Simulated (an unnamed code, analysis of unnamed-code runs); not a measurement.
# CsCaBr3 (Pm-3m), nudged elastic band: V_Br hop (4.0 Å) (q = +1), part 3 of 4

Aim: the barrier of one jump in CsCaBr3 (Pm-3m) at charge +1: V_Br hop (4.0 Å). The model is a cell of 40 host atoms with 1 Br taken out; Br is the atom that moves.

unnamed code; plane-wave PAW DFT, PBEsol; nudged elastic band between two relaxed defect structures at fixed charge in a uniform background.

So far: The starting structure; Relaxation of the start point, charge +1; Relaxation of the end point, charge +1.

## 4. Nudged elastic band, charge +1

3 movable images are laid between the ends on a pair-potential path, which keeps atoms from colliding in the first guess. Each image feels the true force across the path and a spring force along it. The highest image is set to climb to the top of the path.

This step: plane-wave PAW DFT, PBEsol; nudged elastic band between two relaxed defect structures at fixed charge in a uniform background.

The input, qp1_c40k1s.neb/input.yaml:

```yaml
crystal:
  lattice:
    - [11.27549481, 0.0, 0.0]
    - [0.0, 11.27549481, 0.0]
    - [0.0, 0.0, 11.27549481]
  atoms:
    - { symbol: Cs, position: [-0.02039326, -0.00057072, -0.02330613] }
    - { symbol: Ca, position: [0.2457688, 0.23284354, 0.24734252] }
    - { symbol: Br, position: [0.18141226, -0.00016894, 0.22027756] }
    - { symbol: Br, position: [0.00563871, 0.30787954, 0.25451718] }
    - { symbol: Br, position: [0.25569781, 0.29921229, 0.00661239] }
    - { symbol: Cs, position: [-0.00187201, -0.00020019, 0.50983978] }
    - { symbol: Ca, position: [0.25274407, 0.25119567, 0.7540991] }
    - { symbol: Br, position: [0.25624839, 3.377e-05, 0.78455865] }
    - { symbol: Br, position: [0.00252406, 0.24478957, 0.75054807] }
    - { symbol: Br, position: [0.25325312, 0.23513102, 0.49739282] }
    - { symbol: Cs, position: [-0.00834961, 0.50013103, -0.01293065] }
    - { symbol: Ca, position: [0.24591295, 0.76688415, 0.2472495] }
    - { symbol: Br, position: [0.00572039, 0.69214453, 0.25615144] }
    - { symbol: Br, position: [0.25378045, 0.70152972, 0.00616286] }
    - { symbol: Cs, position: [-0.01180029, 0.49907892, 0.51800823] }
    - { symbol: Ca, position: [0.25278502, 0.74876254, 0.75375479] }
    - { symbol: Br, position: [0.24915312, 0.49993858, 0.71975134] }
    - { symbol: Br, position: [0.00258832, 0.75514522, 0.7486824] }
    - { symbol: Br, position: [0.255821, 0.76514911, 0.49726325] }
    - { symbol: Cs, position: [0.51743909, 7.19e-06, -0.00557567] }
    - { symbol: Ca, position: [0.75337074, 0.25166652, 0.25071536] }
    - { symbol: Br, position: [0.79045338, -0.00022877, 0.25096636] }
    - { symbol: Br, position: [0.49668938, 0.2169655, 0.24914408] }
    - { symbol: Br, position: [0.75345316, 0.24821669, 0.00038347] }
    - { symbol: Cs, position: [0.50968187, -0.00018226, 0.50797926] }
    - { symbol: Ca, position: [0.7523938, 0.24929763, 0.75014274] }
    - { symbol: Br, position: [0.74604594, -0.00012712, 0.74590498] }
    - { symbol: Br, position: [0.50264115, 0.25262003, 0.75210285] }
    - { symbol: Br, position: [0.75195717, 0.25100493, 0.50053585] }
    - { symbol: Cs, position: [0.5157704, 0.50072914, -0.01749388] }
    - { symbol: Ca, position: [0.75351775, 0.7478005, 0.25070177] }
    - { symbol: Br, position: [0.70367638, 0.49971314, 0.24994028] }
    - { symbol: Br, position: [0.4969168, 0.78254126, 0.24707233] }
    - { symbol: Br, position: [0.75574721, 0.75123441, 0.00030852] }
    - { symbol: Cs, position: [0.51669008, 0.49993221, 0.52163616] }
    - { symbol: Ca, position: [0.75246278, 0.75047799, 0.74999202] }
    - { symbol: Br, position: [0.75497871, 0.49990235, 0.75169376] }
    - { symbol: Br, position: [0.50271917, 0.74728819, 0.75338973] }
    - { symbol: Br, position: [0.74938131, 0.74858011, 0.50045373] }
total_charge: 1
basis:
  ecutwfc: 420
  xc_grid: 2
hamiltonian:
  xc: pbesol
kpoints:
  mp_grid: { grid: [1, 1, 1], shift: [0.25, 0.25, 0.25] }
scf:
  occupations: { method: fixed }
  max_iter: 120
output:
  forces: true
neb:
  images: 3
  f_tol: 0.04
  climbing: true
  initial_path: idpp
  max_iterations: 45
  order_check: false
  final_atoms:
    - { symbol: Cs, position: [0.00318131, -0.00561174, -0.0168564] }
    - { symbol: Ca, position: [0.26930423, 0.24326152, 0.251599] }
    - { symbol: Br, position: [0.19215409, 0.00278387, 0.25247051] }
    - { symbol: Br, position: [0.29144687, 0.49391268, 0.24751361] }
    - { symbol: Br, position: [0.23728498, 0.24940136, 0.00488996] }
[... 4 atom lines left out ...]
    - { symbol: Br, position: [0.21945909, 0.2575104, 0.4948309] }
    - { symbol: Cs, position: [0.0024214, 0.51074899, -0.02067451] }
    - { symbol: Ca, position: [0.24936112, 0.75082416, 0.25114652] }
    - { symbol: Br, position: [0.00216702, 0.69462419, 0.25161555] }
    - { symbol: Br, position: [0.25184672, 0.75440293, 0.00111836] }
    - { symbol: Cs, position: [0.00098434, 0.51166552, 0.5229541] }
[... 5 atom lines left out ...]
    - { symbol: Ca, position: [0.73485389, 0.2430366, 0.25206725] }
[... 1 atom line left out ...]
    - { symbol: Br, position: [0.5019707, 0.17146273, 0.25693015] }
[... 15 atom lines left out ...]
    - { symbol: Br, position: [0.7513875, 0.75517492, 0.50141839] }
```

On the command line:

```sh
$ dft run input.yaml --threads 8 --pin off --max-ram 14131MiB --backend cpu --events-out ev --progress --plain --runs-dir out
```

Numbers of over 12 decimals in the logs are rounded to 6 here.

Log:

```text
[...]
Warning: neb: disabling space-group detection — the band's intermediate images generally break the endpoint symmetry, so the full k-mesh is solved, and no spatial operation symmetrises the density, except that a semilocal band can use its path's symmetry [...]
[...]
parallel-image band execution: 3 concurrent image workers
NEB image 0
Crystal: 39 atoms, lattice volume = 1433.530 Å³
Basis set: ecut = 420 eV, 28113 PW (Γ), exchange–correlation on 160×160×160 points (8 copies of the dense FFT grid, shifted against one another)
Bands: 195, of which v1, the nominal top of the filled ones, is band 156 counted from 1 (155 counted from 0)
Symmetry: 1 space group operations
k-points: 1
[...]
SCF iter   1: F=—  HF=-122056.823653 eV  |F-HF|=—  |Δ(HF+E_count)|=         —  Δρ=1.98e-3  dr2=1.05e-1  ethr=1.77e-3  ⟨swp⟩=22.0  Hψ=1426  notcnv=0  defer=35
[...]
SCF iter   7: F=-122056.796260 eV  HF=-122056.796260 eV  |F-HF|=7.68e-8  |Δ(HF+E_count)|=   1.59e-6  Δρ=1.70e-6  dr2=5.95e-8  ethr=3.21e-11  ⟨swp⟩=5.0  Hψ=756  notcnv=0
SCF 1 converged in 7 iterations: F = -122056.796260 eV  dr2 = 5.95e-8
[...]
NSCF: frozen V_eff on 1 k-points
NEB image 4
SCF iter   1: F=—  HF=-122056.834425 eV  |F-HF|=—  |Δ(HF+E_count)|=         —  Δρ=1.93e-3  dr2=9.29e-2  ethr=1.77e-3  ⟨swp⟩=14.0  Hψ=1111  notcnv=0  defer=38
[...]
SCF iter   8: F=-122056.793335 eV  HF=-122056.793335 eV  |F-HF|=1.50e-8  |Δ(HF+E_count)|=   2.57e-7  Δρ=7.25e-7  dr2=1.34e-8  ethr=3.21e-11  ⟨swp⟩=5.0  Hψ=663  notcnv=0
SCF 2 converged in 8 iterations: F = -122056.793335 eV  dr2 = 1.34e-8
[...]
NEB end point (image 0): max|allowed force component| = 1.051e-2 eV/Å (the criterion of neb.relax_end_points is 1.000e-2)
NEB end point (image 4): max|allowed force component| = 1.172e-2 eV/Å (the criterion of neb.relax_end_points is 1.000e-2)
NEB image 1
SCF iter   1: F=—  HF=-122056.388489 eV  |F-HF|=—  |Δ(HF+E_count)|=         —  Δρ=1.87e-3  dr2=8.34e-2  ethr=1.77e-3  ⟨swp⟩=20.0  Hψ=1249  notcnv=0  defer=38
[...]
SCF iter   8: F=-122056.361423 eV  HF=-122056.361423 eV  |F-HF|=3.94e-8  |Δ(HF+E_count)|=   8.10e-7  Δρ=9.53e-7  dr2=2.54e-8  ethr=3.21e-11  ⟨swp⟩=5.0  Hψ=720  notcnv=0
SCF 3 converged in 8 iterations: F = -122056.361423 eV  dr2 = 2.54e-8
NEB image 2
SCF iter   1: F=—  HF=-122056.164582 eV  |F-HF|=—  |Δ(HF+E_count)|=         —  Δρ=1.88e-3  dr2=8.67e-2  ethr=1.77e-3  ⟨swp⟩=21.0  Hψ=1256  notcnv=0  defer=38
[...]
SCF iter   8: F=-122056.133900 eV  HF=-122056.133900 eV  |F-HF|=2.76e-8  |Δ(HF+E_count)|=   5.68e-7  Δρ=9.35e-7  dr2=2.35e-8  ethr=3.21e-11  ⟨swp⟩=5.0  Hψ=720  notcnv=0
SCF 4 converged in 8 iterations: F = -122056.133900 eV  dr2 = 2.35e-8
NEB image 3
SCF iter   1: F=—  HF=-122056.486181 eV  |F-HF|=—  |Δ(HF+E_count)|=         —  Δρ=1.99e-3  dr2=1.09e-1  ethr=1.77e-3  ⟨swp⟩=24.0  Hψ=1582  notcnv=0  defer=37
[...]
SCF iter   8: F=-122056.454364 eV  HF=-122056.454364 eV  |F-HF|=1.20e-8  |Δ(HF+E_count)|=   2.61e-7  Δρ=5.37e-7  dr2=8.54e-9  ethr=3.21e-11  ⟨swp⟩=5.0  Hψ=648  notcnv=0
SCF 5 converged in 8 iterations: F = -122056.454364 eV  dr2 = 8.54e-9
NEB iter   1: max|band force component| = 7.153e-1 eV/Å  barrier→ = 0.6624 eV  barrier← = 0.6594 eV  Δτ_max = 0.1994 Å  (39 SCF iters)
NEB image 1
[...]
SCF iter   7: F=-122056.494070 eV  HF=-122056.494070 eV  |F-HF|=2.10e-8  |Δ(HF+E_count)|=   4.06e-7  Δρ=9.50e-7  dr2=2.93e-8  ethr=3.21e-11  ⟨swp⟩=5.0  Hψ=656  notcnv=0
SCF 6 converged in 7 iterations: F = -122056.494070 eV  dr2 = 2.93e-8
NEB image 2
[...]
SCF iter   7: F=-122056.360041 eV  HF=-122056.360041 eV  |F-HF|=3.71e-8  |Δ(HF+E_count)|=   7.02e-7  Δρ=1.24e-6  dr2=5.35e-8  ethr=3.21e-11  ⟨swp⟩=5.0  Hψ=707  notcnv=0
SCF 7 converged in 7 iterations: F = -122056.360041 eV  dr2 = 5.35e-8
NEB image 3
[...]
SCF iter   7: F=-122056.648960 eV  HF=-122056.648960 eV  |F-HF|=3.17e-8  |Δ(HF+E_count)|=   7.64e-7  Δρ=1.30e-6  dr2=5.81e-8  ethr=3.21e-11  ⟨swp⟩=5.0  Hψ=724  notcnv=0
SCF 8 converged in 7 iterations: F = -122056.648960 eV  dr2 = 5.81e-8
NEB iter   2: max|band force component| = 1.913e-1 eV/Å  barrier→ = 0.4362 eV  barrier← = 0.4333 eV  CI = image 2  Δτ_max = 0.1995 Å  (21 SCF iters)
NEB image 1
[...]
SCF iter   7: F=-122056.569231 eV  HF=-122056.569231 eV  |F-HF|=2.38e-8  |Δ(HF+E_count)|=   3.40e-7  Δρ=7.15e-7  dr2=1.59e-8  ethr=3.21e-11  ⟨swp⟩=4.0  Hψ=605  notcnv=0
SCF 9 converged in 7 iterations: F = -122056.569231 eV  dr2 = 1.59e-8
NEB image 2
[...]
SCF iter   7: F=-122056.387696 eV  HF=-122056.387696 eV  |F-HF|=5.55e-8  |Δ(HF+E_count)|=   7.90e-7  Δρ=1.11e-6  dr2=4.34e-8  ethr=3.21e-11  ⟨swp⟩=5.0  Hψ=752  notcnv=0
SCF 10 converged in 7 iterations: F = -122056.387696 eV  dr2 = 4.34e-8
NEB image 3
[...]
SCF iter   7: F=-122056.674160 eV  HF=-122056.674160 eV  |F-HF|=1.46e-8  |Δ(HF+E_count)|=   2.74e-7  Δρ=7.98e-7  dr2=2.05e-8  ethr=3.21e-11  ⟨swp⟩=4.0  Hψ=627  notcnv=0
SCF 11 converged in 7 iterations: F = -122056.674160 eV  dr2 = 2.05e-8
NEB iter   3: max|band force component| = 1.053e-1 eV/Å  barrier→ = 0.4086 eV  barrier← = 0.4056 eV  CI = image 2  Δτ_max = 0.1092 Å  (21 SCF iters)
[... from here on, the SCF cycles and remarks between the steps are left out ...]
NEB iter   4: max|band force component| = 5.754e-2 eV/Å  barrier→ = 0.3886 eV  barrier← = 0.3856 eV  CI = image 2  Δτ_max = 0.0641 Å  (19 SCF iters)
NEB iter   5: max|band force component| = 4.861e-2 eV/Å  barrier→ = 0.3805 eV  barrier← = 0.3775 eV  CI = image 2  Δτ_max = 0.0585 Å  (18 SCF iters)
NEB iter   6: max|band force component| = 3.669e-2 eV/Å  barrier→ = 0.3774 eV  barrier← = 0.3745 eV  CI = image 2  Δτ_max = 0.0581 Å  (18 SCF iters)
NEB iter   7: max|band force component| = 7.312e-2 eV/Å  barrier→ = 0.3750 eV  barrier← = 0.3721 eV  CI = image 2  Δτ_max = 0.0292 Å  (6 SCF iters)
NEB iter   8: max|band force component| = 2.822e-2 eV/Å  barrier→ = 0.3728 eV  barrier← = 0.3698 eV  CI = image 2  Δτ_max = 0.0582 Å  (17 SCF iters)
NEB iter   9: max|band force component| = 5.486e-2 eV/Å  barrier→ = 0.3686 eV  barrier← = 0.3657 eV  CI = image 2  Δτ_max = 0.0583 Å  (6 SCF iters)
NEB iter  10: max|band force component| = 4.972e-2 eV/Å  barrier→ = 0.3643 eV  barrier← = 0.3614 eV  CI = image 2  Δτ_max = 0.0582 Å  (18 SCF iters)
NEB iter  11: max|band force component| = 4.615e-2 eV/Å  barrier→ = 0.3602 eV  barrier← = 0.3573 eV  CI = image 2  Δτ_max = 0.0583 Å  (18 SCF iters)
NEB iter  12: max|band force component| = 4.508e-2 eV/Å  barrier→ = 0.3565 eV  barrier← = 0.3536 eV  CI = image 2  Δτ_max = 0.0583 Å  (18 SCF iters)
NEB iter  13: max|band force component| = 3.254e-2 eV/Å  barrier→ = 0.3532 eV  barrier← = 0.3503 eV  CI = image 2  Δτ_max = 0.0582 Å  (18 SCF iters)
NEB iter  14: max|band force component| = 8.676e-2 eV/Å  barrier→ = 0.3505 eV  barrier← = 0.3475 eV  CI = image 2  Δτ_max = 0.1165 Å  (6 SCF iters)
NEB iter  15: max|band force component| = 3.126e-2 eV/Å  barrier→ = 0.3479 eV  barrier← = 0.3449 eV  CI = image 2  Δτ_max = 0.0645 Å  (18 SCF iters)
NEB iter  16: max|band force component| = 1.025e-1 eV/Å  barrier→ = 0.3460 eV  barrier← = 0.3431 eV  CI = image 2  Δτ_max = 0.1234 Å  (6 SCF iters)
NEB iter  17: max|band force component| = 2.165e-2 eV/Å  barrier→ = 0.3451 eV  barrier← = 0.3422 eV  CI = image 2  Δτ_max = 0.0388 Å  (18 SCF iters)
NEB iter  18: max|band force component| = 1.201e-1 eV/Å  barrier→ = 0.3446 eV  barrier← = 0.3417 eV  CI = image 2  Δτ_max = 0.1996 Å  (6 SCF iters)
NEB iter  19: max|band force component| = 3.253e-2 eV/Å  barrier→ = 0.3441 eV  barrier← = 0.3411 eV  CI = image 2  Δτ_max = 0.0169 Å  (18 SCF iters)
NEB iter  20: max|band force component| = 4.445e-2 eV/Å  barrier→ = 0.3438 eV  barrier← = 0.3409 eV  CI = image 2  Δτ_max = 0.0381 Å  (5 SCF iters)
NEB image 1
[...]
SCF iter   5: F=-122056.719774 eV  HF=-122056.719774 eV  |F-HF|=7.68e-8  |Δ(HF+E_count)|=   4.70e-7  Δρ=1.78e-6  dr2=6.34e-8  ethr=3.21e-11  ⟨swp⟩=5.0  Hψ=751  notcnv=0
SCF 51 converged in 5 iterations: F = -122056.719774 eV  dr2 = 6.34e-8
NEB image 2
[...]
SCF iter   5: F=-122056.452748 eV  HF=-122056.452748 eV  |F-HF|=4.52e-8  |Δ(HF+E_count)|=   1.96e-7  Δρ=1.32e-6  dr2=3.00e-8  ethr=3.21e-11  ⟨swp⟩=5.0  Hψ=660  notcnv=0
SCF 52 converged in 5 iterations: F = -122056.452748 eV  dr2 = 3.00e-8
NEB image 3
[...]
SCF iter   6: F=-122056.763361 eV  HF=-122056.763361 eV  |F-HF|=3.01e-8  |Δ(HF+E_count)|=   4.13e-7  Δρ=7.66e-7  dr2=1.69e-8  ethr=3.21e-11  ⟨swp⟩=5.0  Hψ=633  notcnv=0
SCF 53 converged in 6 iterations: F = -122056.763361 eV  dr2 = 1.69e-8
NEB image 1
[...]
NEB image 3
[...]
NEB image 2
[...]
the band table was solved once a step of the walk had ended and its energy, with any forces and stress, was formed, with the checks that follow a solve (1073 applications of the Hamiltonian). They found nothing against the state; [...]
NEB iter  21: max|band force component| = 2.128e-2 eV/Å  barrier→ = 0.3435 eV  barrier← = 0.3406 eV  CI = image 2  Δτ_max = 0.0000 Å  (16 SCF iters)
SCF converged after 5 iterations
Free energy (F): -122056.452748 eV
[...]
Internal energy: -122056.452748 eV  (E = F + TS)
E sigma→0 (E₀):  -122056.452748 eV
Fermi energy:    2.208735 eV
[...]
--- Forces (eV/Å), atoms counted from 1 ---
  atom   1  Cs     0.00072357     0.00038478    -0.00030163
  atom   2  Ca    -0.00199722     0.00158437    -0.00019803
  atom   3  Br     0.00109256     0.00197759     0.00021312
  atom   4  Br    -0.00073003     0.00425312     0.00703758
  atom   5  Br     0.00044459    -0.00198379    -0.00217028
  [... 4 atoms left out ...]
  atom  10  Br     0.00091775     0.00138257    -0.00100491
  atom  11  Cs     0.00043111    -0.00105019     0.00013522
  [... 1 atom left out ...]
  atom  13  Br    -0.00128382    -0.00190421     0.00313836
  [... 1 atom left out ...]
  atom  15  Cs     0.00226484    -0.00369542    -0.00477673
  [... 5 atoms left out ...]
  atom  21  Ca     0.00081947    -0.00028976    -0.00025400
  [... 1 atom left out ...]
  atom  23  Br    -0.00048685    -0.00183095    -0.00220039
  [... 16 atoms left out ...]
  max |Σ_I F_I| component: 7.04e-5 eV/Å
--- Band table (eV) ---
[...]
this run last wrote the band of iteration 21 to <dir>; this run last wrote the band within `neb.f_tol` of iteration 19 to <dir>
--- NEB band (5 images, 21 band iterations, 330 SCF iterations) ---
  forward barrier  = 0.343511 eV
  backward barrier = 0.340587 eV
  climbing image's point = of an order that was not read
  energies are F+E_penalty+E_count in eV, relative to image 0
  image     s (Å)  Δ vs image 0  max|band force component| (eV/Å)
      0    0.0000      0.000000                                 —
      1    1.3320      0.076486                          1.105e-2
  *   2    2.6639      0.343511                          6.689e-3
      3    4.5748      0.032899                          2.128e-2
      4    6.4857      0.002924                                 —
  climbing-image geometry (image 2):
  cell:  # Å, volume = 1433.5301 Å³
    - [11.27549481, 0.0, 0.0]
    - [0.0, 11.27549481, 0.0]
    - [0.0, 0.0, 11.27549481]
  atoms:
    - { symbol: Cs, position: [-0.012915, -0.015979, -0.016996] }
    - { symbol: Ca, position: [0.261404, 0.237559, 0.253867] }
    - { symbol: Br, position: [0.200617, 0.000527, 0.223337] }
    - { symbol: Br, position: [0.096627, 0.413439, 0.246400] }
    - { symbol: Br, position: [0.308088, 0.257695, 0.005961] }
    - { symbol: Cs, position: [-0.002121, -0.018669, 0.503695] }
    - { symbol: Ca, position: [0.258785, 0.242416, 0.754526] }
    - { symbol: Br, position: [0.258067, -0.009316, 0.776340] }
    - { symbol: Br, position: [0.009155, 0.247422, 0.789979] }
    - { symbol: Br, position: [0.227269, 0.211407, 0.503621] }
    - { symbol: Cs, position: [-0.016727, 0.513582, -0.019004] }
    - { symbol: Ca, position: [0.239238, 0.757858, 0.246023] }
    - { symbol: Br, position: [-0.006963, 0.734875, 0.252557] }
    - { symbol: Br, position: [0.249930, 0.703170, 0.003811] }
    - { symbol: Cs, position: [-0.001110, 0.512936, 0.520358] }
    - { symbol: Ca, position: [0.251747, 0.741356, 0.752643] }
    - { symbol: Br, position: [0.255766, 0.492358, 0.729408] }
    - { symbol: Br, position: [0.001102, 0.752304, 0.749054] }
    - { symbol: Br, position: [0.251015, 0.746119, 0.496105] }
    - { symbol: Cs, position: [0.511510, -0.000633, -0.009086] }
    - { symbol: Ca, position: [0.744823, 0.257854, 0.254624] }
    - { symbol: Br, position: [0.779405, 0.009668, 0.243563] }
    - { symbol: Br, position: [0.503847, 0.244387, 0.305706] }
    - { symbol: Br, position: [0.739069, 0.254560, 0.003132] }
    - { symbol: Cs, position: [0.492820, -0.009528, 0.517074] }
    - { symbol: Ca, position: [0.761444, 0.249779, 0.746847] }
    - { symbol: Br, position: [0.750170, 0.000873, 0.747709] }
    - { symbol: Br, position: [0.510762, 0.250161, 0.718930] }
    - { symbol: Br, position: [0.809963, 0.252596, 0.496151] }
    - { symbol: Cs, position: [0.515785, 0.502090, -0.023527] }
    - { symbol: Ca, position: [0.743578, 0.757176, 0.248526] }
    - { symbol: Br, position: [0.724534, 0.505379, 0.247654] }
    - { symbol: Br, position: [0.490087, 0.774746, 0.248149] }
    - { symbol: Br, position: [0.746504, 0.752645, -0.002445] }
    - { symbol: Cs, position: [0.515244, 0.508375, 0.514200] }
    - { symbol: Ca, position: [0.750168, 0.751857, 0.747441] }
    - { symbol: Br, position: [0.753297, 0.500946, 0.744165] }
    - { symbol: Br, position: [0.501030, 0.746807, 0.750549] }
    - { symbol: Br, position: [0.743354, 0.755753, 0.498470] }
```

The job ended after 10 min (8 threads of Arm Neoverse N1, shared host; peak memory 4.7 GiB).

In the SCF lines HF is the Harris–Foulkes energy and dr2 the Hartree energy of the density residual, in eV; the loop may stop once dr2 is under the threshold and the program's other checks hold. Hψ counts applications of the Hamiltonian.

The path, image by image:

```tsv
image	path (Å)	energy (eV)	Br4: x, y, z (Å)
0	0.000	0.0000	0.064, 3.471, 2.870
1	1.332	0.0765	0.270, 3.791, 2.727
2	2.664	0.3435	1.090, 4.662, 2.778
3	4.575	0.0329	2.569, 5.503, 3.026
4	6.486	0.0029	3.286, 5.569, 2.791
```

Numbers from this step:

| Quantity | Value |
| --- | --- |
| free energy | -122056.4527 eV |
| barrier forward | 0.3435 eV |
| barrier backward | 0.3406 eV |
| end less start | 0.002924 eV |
| hop length | 3.846 Å |

Track of the atom that was set to move:

```tsv
image	x (Å)	y (Å)	z (Å)	nearest neighbour	distance (Å)
0	0.064	3.471	2.87	Ca	2.838
1	0.27	3.791	2.727	Ca	2.831
2	1.09	4.662	2.778	Ca	2.719
3	2.569	5.503	3.026	Ca	2.809
4	3.286	5.569	2.791	Ca	2.838
```

The band met its tolerance of 0.04 eV/Å after 21 iterations, with image 2 on top (the start counts as 0). Br4, which moves farthest between the ends, has 2 Ca at 2.84 to 2.91 Å nearest at the start and 1 Ca at 2.72 Å at the top.

[end of part 3 of 4]

[Logs are printed without paths, hosts, clocks, repeated set-up lines and the standing remarks that a program may print on its own settings, such as how far it seeks lower states.]

[Hosts, paths, dates, database ids (printed as entryN), source tags and the programs' standing remarks are cut or masked in the printed files.]
